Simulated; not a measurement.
Wanted: an absorber whose onset lies between 1.0 and 1.6 eV, as computed with an electronic-structure code, r2SCAN, independent particles, without spin-orbit coupling.

**Question.** Which candidate fits best?
A. SiC (F-43m)
B. Ba2ZnP2 (Ibam)
C. SiO2 (P3_221)
D. Bi2Se3 (R-3m)
E. SnO2 (Imma)

**Answer.** B. Ba2ZnP2: onset 1.21 eV, n(1550 nm) = 3.03, ε∞ 8.70/8.88/10.16; SiC: onset 5.05 eV, n(1550 nm) = 2.57, ε∞ 6.54; SiO2: onset 8.01 eV, n(1550 nm) = 1.56, ε∞ 2.41/2.42; SnO2: onset 2.76 eV, n(1550 nm) = 2.14, ε∞ 4.52/4.19/4.19; Bi2Se3: onset 0.96 eV, n(1550 nm) = 4.70, ε∞ 19.59/18.12. Onset means α over 10⁴ cm⁻¹ along the first axis, or the direct gap if that lies higher, at a semilocal gap, which is as a rule too small; an indirect gap lets a real crystal absorb weakly lower down.

Measured cost of this study's runs, whether or not they are used above, on shared hosts:

| run | level | formula | atoms | k-mesh | cutoff | dense mesh | hardware | wall time |
| --- | --- | --- | --- | --- | --- | --- | --- | --- |
| SCF and bands | PBE | SiC | 2 | 9×9×9 | 420 eV | – | 4 threads of Arm Neoverse V2 | 1 s |
| SCF and optical response | r2SCAN | SiC | 2 | 9×9×9 | 500 eV | 12×12×12 | 4 threads of Arm Neoverse V2 | 4.3 s |
| SCF and bands | PBE | SiO2 | 9 | 5×5×4 | 420 eV | – | 4 threads of Intel Xeon Platinum 8488C (Sapphire Rapids) | 4.4 s |
| SCF and optical response | r2SCAN | SiO2 | 9 | 5×5×4 | 500 eV | 6×6×4 | 4 threads of Intel Xeon Platinum 8488C (Sapphire Rapids) | 46 s |
| SCF and bands | PBE | SnO2 | 12 | 5×5×5 | 420 eV | – | 4 threads of Intel Xeon Platinum 8488C (Sapphire Rapids) | 7 s |
| SCF and optical response | r2SCAN | SnO2 | 12 | 5×5×5 | 500 eV | 6×6×6 | 4 threads of Intel Xeon Platinum 8488C (Sapphire Rapids) | 2.6 min |
| SCF and bands | PBE | Ba2ZnP2 | 10 | 5×5×5 | 420 eV | – | 4 threads of Intel Xeon 6975P-C (Granite Rapids) | 7.2 s |
| SCF and optical response | r2SCAN | Ba2ZnP2 | 10 | 5×5×5 | 500 eV | 6×6×6 | 4 threads of Intel Xeon 6975P-C (Granite Rapids) | 4.7 min |
| SCF and bands | PBE | Bi2Se3 | 5 | 6×6×6 | 420 eV | – | 4 threads of Arm Neoverse V1 | 6.6 s |
| SCF and optical response | r2SCAN | Bi2Se3 | 5 | 6×6×6 | 500 eV | 6×6×6 | 4 threads of Arm Neoverse V1 | 5.1 min |
